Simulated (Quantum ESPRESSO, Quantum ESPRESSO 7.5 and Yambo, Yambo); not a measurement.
# How the form of the self-energy moves the gap of CsI (Pm-3m)

How much does the gap of CsI (Pm-3m) depend on the approximation to the self-energy?

Program: Quantum ESPRESSO 7.5 and Yambo 5.3.0. Level of theory: PBE and many-body steps on it, plane waves. Results are calculated unless marked as measured.

## Step 1: The starting structure

Symmetry: Pm-3m, No. 221, cubic system. Conventional cell: a = 4.567 Å, b = 4.567 Å, c = 4.567 Å, α = 90.00°, β = 90.00°, γ = 90.00°. Nearest to Cs lie 8 I at 3.95 Å. Nearest to I lie 8 Cs at 3.95 Å. Farther neighbours and most contacts between anions are not listed.

Coordinates:

```cif
data_structure
_symmetry_space_group_name_H-M 'Pm-3m'
_symmetry_Int_Tables_number 221
_cell_length_a 4.5667
_cell_length_b 4.5667
_cell_length_c 4.5667
_cell_angle_alpha 90.000
_cell_angle_beta 90.000
_cell_angle_gamma 90.000
_cell_volume 95.24
loop_
_atom_site_label
_atom_site_type_symbol
_atom_site_symmetry_multiplicity
_atom_site_Wyckoff_symbol
_atom_site_fract_x
_atom_site_fract_y
_atom_site_fract_z
_atom_site_occupancy
Cs1 Cs 1 a 0.00000 0.00000 0.00000 1
I1 I 1 b 0.50000 0.50000 0.50000 1
```

The cell and positions come from the Crystallography Open Database and are kept as given unless a step says otherwise. Spin-orbit coupling is left out unless a step names it.

## Step 2: Empty states on the mesh, 4×4×4 mesh, 414 bands

This step: Quantum ESPRESSO 7.5; DFT, PBE, plane waves, norm-conserving pseudopotentials.

The sums over transitions need many empty states on a uniform mesh; this step solves for them.

Input file pw.in:

```
&control
  calculation = 'nscf'
  prefix = 'x'
  outdir = 'o'
  pseudo_dir = 'pseudo'
/
&system
  ibrav = 0
  nat = 2
  ntyp = 2
  ecutwfc = 76.0
  nbnd = 414
  force_symmorphic = .true.
/
&electrons
  conv_thr = 1e-9
  electron_maxstep = 80
  diago_full_acc = .true.
  diago_thr_init = 5e-6
/
ATOMIC_SPECIES
  Cs 132.91 Cs.upf
  I 126.9 I.upf
CELL_PARAMETERS angstrom
  4.5667000000 0.0000000000 0.0000000000
  0.0000000000 4.5667000000 0.0000000000
  0.0000000000 0.0000000000 4.5667000000
ATOMIC_POSITIONS crystal
  Cs 0.0000000000 0.0000000000 0.0000000000
  I 0.5000000000 0.5000000000 0.5000000000
K_POINTS automatic
  4 4 4 0 0 0
```

On the command line:

```console
> OMP_NUM_THREADS=1 mpirun -n 4 pw.x -nk 4 -in pw.in > pw.out
```

Log:

```text
Program PWSCF v.7.5 starts

     This program is part of the open-source Quantum ESPRESSO suite
     for quantum simulation of materials; please cite
         "P. Giannozzi et al., J. Phys.:Condens. Matter 21 395502 (2009);
         "P. Giannozzi et al., J. Phys.:Condens. Matter 29 465901 (2017);
         "P. Giannozzi et al., J. Chem. Phys. 152 154105 (2020);
     in publications or presentations arising from this work. More details at

     Atomic positions and unit cell read from directory:
     o/x.save/

     Message from routine setup:
[...]
38.3749  38.5163  39.2153  39.4885  40.0051  40.0051  40.6672  40.6672
     [... 40 further rows ...]
   143.3233 143.4008 143.8797 143.8937 143.9119 143.9119 143.9132 144.6708
   145.1332 145.1332 145.3343 145.3545 145.5551 145.8024

          k = 0.0000 0.2500 0.2500 (  7179 PWs)   bands (ev):

     [... further k-points ...]

     highest occupied, lowest unoccupied level (ev):     4.5003    8.3877

     XML data file, pseudopotentials, collected wavefunctions

=------------------------------------------------------------------------------=
   JOB DONE.
=------------------------------------------------------------------------------=
```

Wall time 2.6 min (4 MPI ranks of Arm Neoverse V1, shared host); peak memory 1.3 GiB; 10 min of CPU time.

Numbers from this step:

```
gap                                                           : 3.887 eV
k of the valence top                                          : 0, -0.5, -0.5
k of the conduction bottom                                    : 0, 0, 0
least direct gap                                              : 3.973 eV
k points computed                                             : 10
lowest point of the top converged band, above the valence top : 140.7571 eV
```

On this mesh the gap is 3.887 eV.

The density comes from a self-consistent run that is not shown.

## Step 3: Conversion and set-up

This step: Yambo 5.3.0; conversion and set-up on PBE, plane waves, norm-conserving pseudopotentials.

The states are converted to the many-body program's format and the q mesh is built.

On the command line:

```console
> (cd o/x.save; p2y > p2y.log; mv SAVE ../..); yambo > setup.log
```

Log:

```text
 Yambo, version 5.3.0

 [02] CORE Variables Setup
 =========================

  [02.01] Unit cells
  ==================

  Cell kind             :  CUB
  Atoms in the cell     :  Cs  I
  number of Cs atoms    :  1
  number of I  atoms    :  1

  List of atomic masses
  Mass of Cs    :  132.9100
  Mass of I     :  126.9000

  List of atomic coordinates    : [cc]
  Cs1       :  0.000000  0.000000  0.000000  order 1
  I1       :  4.314906  4.314906  4.314906  order 2

  Alat factors          :  8.629812  8.629812  8.629812 [a.u.]
  Direct lattice volume :  642.6937 [a.u.]
[...]
IBZ Q-points                                      :  10
 BZ  Q-points                                      :   64

 K/Q-points units:
 rlu = crystal or reduced units; cc = cartesian coordinates; iku = interal k-units

 Q [ 1]         [rlu]:  0.000000  0.000000  0.000000
 Q [ 2]         [rlu]:  0.000000  0.000000  0.250000
 Q [ 3]         [rlu]:  0.000000  0.000000 -0.500000
[...]
Q [ 8]         [rlu]:  0.250000  0.250000 -0.500000
 Q [ 9]         [rlu]:  0.250000 -0.500000 -0.500000
 Q [10]         [rlu]: -0.500000 -0.500000 -0.500000

  [03.01] X indexes
  =================

   [03.01.01] Sigma indexes
   ========================

 [06] Game Over & Game summary
```

## Step 4: G0W0, Godby-Needs plasmon pole

G0W0 replaces the xc potential by the self-energy, built once from these orbitals. Only a window of levels is corrected, while the sums run over the empty bands that the input names.

This step: G0W0 on PBE, plane waves, norm-conserving pseudopotentials.

Input file gw2.in:

```
HF_and_locXC
gw0
dyson
ppa
em1d
rim_cut
RandQpts= 1000000
RandGvec= 1 RL
EXXRLvcs= 76 Ry
VXCRLvcs= 304 Ry
Chimod= "HARTREE"
% BndsRnXp
 1 | 179 |
%
NGsBlkXp= 11.5 Ry
% LongDrXp
 1 | 1 | 1 |
%
% GbndRnge
 1 | 179 |
%
DysSolver= "n"
ExtendOut
PPAPntXp= 27.21138 eV
% QPkrange
 6 | 6 | 16 | 19 |
 1 | 1 | 16 | 19 |
%
```

On the command line:

```console
> OMP_NUM_THREADS=1 mpirun -n 4 yambo -F gw2.in -J gw2 -C gw2 > gw2.log
```

Log:

```text
 Yambo, version 5.3.0

 [02] CORE Variables Setup
 =========================

  [... cell, symmetries and grids as in the set-up ...]

  [02.05] Energies & Occupations
  ==============================

  [X] === General ===
  [X] Electronic Temperature                        :  0.000000  0.000000 [eV K]
  [X] Bosonic    Temperature                        :  0.000000  0.000000 [eV K]
  [X] Finite Temperature mode                       : no
  [X] El. density                                   :  0.35700E+24 [cm-3]
  [X] Fermi Level                                   :  4.500338 [eV]

  [X] === Gaps and Widths ===
  [X] Conduction Band Min                           :  3.887360 [eV]
  [X] Valence Band Max                              :  0.000000 [eV]
  [X] Filled Bands                                  :  17
  [X] Empty Bands                                   :    18   414
  [X] Direct Gap                                    :  3.972814 [eV]
  [X] Direct Gap localized at k                     :  1
  [X] Indirect Gap                                  :  3.887360 [eV]
  [X] Indirect Gap between kpts                     :   6   1
  [X] Last valence band width                       :  1.295029 [eV]
  [X] 1st conduction band width                     :  3.311567 [eV]

 [03] Transferred momenta grid and indexing
 ==========================================

 IBZ Q-points                                      :  10
 BZ  Q-points                                      :   64

 K/Q-points units:
 rlu = crystal or reduced units; cc = cartesian coordinates; iku = interal k-units

 Q [ 1]         [rlu]:  0.000000  0.000000  0.000000
 Q [ 2]         [rlu]:  0.000000  0.000000  0.250000
 Q [ 3]         [rlu]:  0.000000  0.000000 -0.500000
 Q [ 4]         [rlu]:  0.000000  0.250000  0.250000
 Q [ 5]         [rlu]:  0.000000  0.250000 -0.500000
 Q [ 6]         [rlu]:  0.000000 -0.500000 -0.500000
 Q [ 7]         [rlu]:  0.250000  0.250000  0.250000
 Q [ 8]         [rlu]:  0.250000  0.250000 -0.500000
 Q [ 9]         [rlu]:  0.250000 -0.500000 -0.500000
 Q [10]         [rlu]: -0.500000 -0.500000 -0.500000

 [04] Coloumb potential Random Integration (RIM)
 ===============================================

  [04.01] RIM initialization
  ==========================

  * Diagonal components only detected *

  8 x (sBL volume)        :  0.048244 [a.u.]
  sBZ random points       :  1000000
  Points outside the sBZ  :   7992674
  RL volume               :  0.385954 [a.u.]
  Integrated volume       :  0.386308 [a.u.]

  [04.02] RIM integrals
  =====================

  Gamma point sphere radius             :  0.066034 [a.u.]
  Points outside the sphere             :   799758
  [Int_sBZ(q=0) 1/q^2]*(Vol_sBZ)^(-1/3) =:  7.677921
                                 should be <:  7.795600

  Summary of Coulomb integrals for non-metallic bands |Q|[au] RIM/Bare

  Q [1] 0.100000E-4 0.984904 * Q [2] 0.182020 1.050352
  Q [4] 0.257415 1.048056 * Q [7] 0.315267 1.034451
  Q [3] 0.364040 1.019613 * Q [5] 0.407009 1.017752
  Q [8] 0.445856 1.015471 * Q [6] 0.514830 1.012155
  Q [9] 0.546059 1.010963 * Q [10] 0.630535 1.008585

 [WARNING] [Xp] User bands 1-179 break level degeneracy

 [05] Dipoles
 ============

  [05.01] Setup: observables and procedures
  =========================================

  [WARNING] [x,Vnl] slows the Dipoles computation. To neglect it rename the ns.kb_pp file

 [06] Dynamic Dielectric Matrix (PPA)
 ====================================

 [WR./gw2//ndb.pp]---------------------------------------------------------------
  Brillouin Zone Q/K grids (IBZ/BZ)                :   10   64   10   64
  RL vectors                                       :   8829 [WF]
  Coulomb cutoff potential                         : none
  Electronic Temperature                           :  0.000000 [K]
  Bosonic    Temperature                           :  0.000000 [K]
  PPA    diel. fun.  energies                      : Perdew, Burke & Ernzerhof(X)+Perdew, Burke & Ernzerhof(C)
  wavefunctions                                    : Perdew, Burke & Ernzerhof(X)+Perdew, Burke & Ernzerhof(C)
  Global Gauge                                     : length
  X matrix size                                    :   485
  X band range                                     :    1  179
  X e/h energy range                               : -1.000000 -1.000000 [eV]
  X Time ordering                                  : R
  X Hxc Kernel                                     : HARTREE
  X Drude frequency                                :  0.000000  0.000000
  X poles                                          :  100.0000 [o/o]
  RL vectors in the sum                            :   8829
  [r,Vnl] included                                 : yes
  Field direction                                  :  0.577350E-5  0.577350E-5  0.577350E-5
  BZ energy Double Grid                            : no
  BZ energy DbGd points                            : 0
  BZ Q point size factor                           : -1.000000
  X Optical Averaged directions                    : none

 [07] Local Exchange-Correlation + Non-Local Fock
 ================================================

 [VXC] Plane waves :   57555
 [EXS] Plane waves :   7153

 QP @ state[ 1 ] K range:  1  1
 QP @ state[ 1 ] b range:  16  19
 QP @ state[ 2 ] K range:   6   6
 QP @ state[ 2 ] b range:  16  19

 [xc] Functional : Perdew, Burke & Ernzerhof(X)+Perdew, Burke & Ernzerhof(C)
 [xc] LIBXC used to calculate xc functional
  PP Number of Atomic Species                      :  2
  NLCC RL compoments                               :   57555
  PP Number of Atomic Species                      :  2
  NLCC RL compoments                               :   57555

 [xc] E_xc :  -25.08192 [Ha]
      E_xc :  -50.16385 [Ry]

  Local XC kind (lXC) : Perdew, Burke & Ernzerhof(X)+Perdew, Burke & Ernzerhof(C)
  Non-Local XC kind (nlXC) : Hartree-Fock

  Corrections @ K [1] :  [eV]
 <16|nlXC|16> = -16.09342 -0.89392E-17 <16|lXC|16> = -13.12568  0.47204E-16
 <17|nlXC|17> = -16.09342 -0.92366E-17 <17|lXC|17> = -13.12568 -0.18882E-15
 <18|nlXC|18> = -3.927436  0.95271E-18 <18|lXC|18> = -7.598691  0.18882E-15
 <19|nlXC|19> = -3.361523 -0.96525E-18 <19|lXC|19> = -7.045201  0.23602E-16

  Corrections @ K [6] :  [eV]
 <16|nlXC|16> = -15.58557 -0.83657E-17 <16|lXC|16> = -12.30861  0.12981E-15
 <17|nlXC|17> = -16.17147  0.15462E-16 <17|lXC|17> = -13.22670  0.37763E-15
 <18|nlXC|18> = -3.298994  0.35117E-18 <18|lXC|18> = -6.996225 -0.23602E-16
 <19|nlXC|19> = -4.113268 -0.44432E-18 <19|lXC|19> = -7.987630 -0.59005E-17

 [08] Dyson equation: Newton solver
 ==================================

  [08.01] G0W0 (W PPA)
  ====================

  [  GW  ] Bands range     :    1  179
  [GW/PPA] G damping       :  0.100000 [eV]

  QP @ state[ 1 ] K range:  1  1
  QP @ state[ 1 ] b range:  16  19
  QP @ state[ 2 ] K range:   6   6
  QP @ state[ 2 ] b range:  16  19

   Sc/G bands                                       :    1  179
   Sc/G damping                                     :  0.100000 ev
   Sc bands terminator                              : no
   Sx RL components                                 :   7153

   QP @ state[ 1 ] K range                          :  1  1
   QP @ state[ 1 ] b range                          :  16  19
   QP @ state[ 2 ] K range                          :   6   6
   QP @ state[ 2 ] b range                          :  16  19
   GF energies kind                                 : Perdew, Burke & Ernzerhof(X)+Perdew, Burke & Ernzerhof(C)
   GF WF`s kind                                     : Perdew, Burke & Ernzerhof(X)+Perdew, Burke & Ernzerhof(C)
   Xs energies kind                                 : Perdew, Burke & Ernzerhof(X)+Perdew, Burke & Ernzerhof(C)
   Xs WF`s kind                                     : Perdew, Burke & Ernzerhof(X)+Perdew, Burke & Ernzerhof(C)

 [11] Game Over & Game summary
```

Numbers from this step:

- G0W0 gap on the points computed: 5.676 eV
- starting gap on the mesh: 3.887 eV
- k of the valence top: 0, -0.5, -0.5
- k of the conduction bottom: 0, 0, 0
- least direct G0W0 gap on the computed points: 5.776 eV
- Z at the valence top: 0.8177
- Z at the conduction bottom: 0.8558

The gap on the mesh goes from 3.89 eV to 5.68 eV, a correction of +1.79 eV.

(Continued in part 2 of 2.)

[Paths, hosts, dates, memory and timing lines, banners, echoed tables and standing remarks are left out of the program output.]

[Logs are printed without paths, hosts, clocks, repeated set-up lines and the standing remarks that a program may print on its own settings, such as how far it seeks lower states.]

[Runs of the session that timed out or met a known fault of the program may be left out.]

[Hosts, paths, dates, database ids (printed as entryN), source tags and the programs' standing remarks are cut or masked in the printed files.]
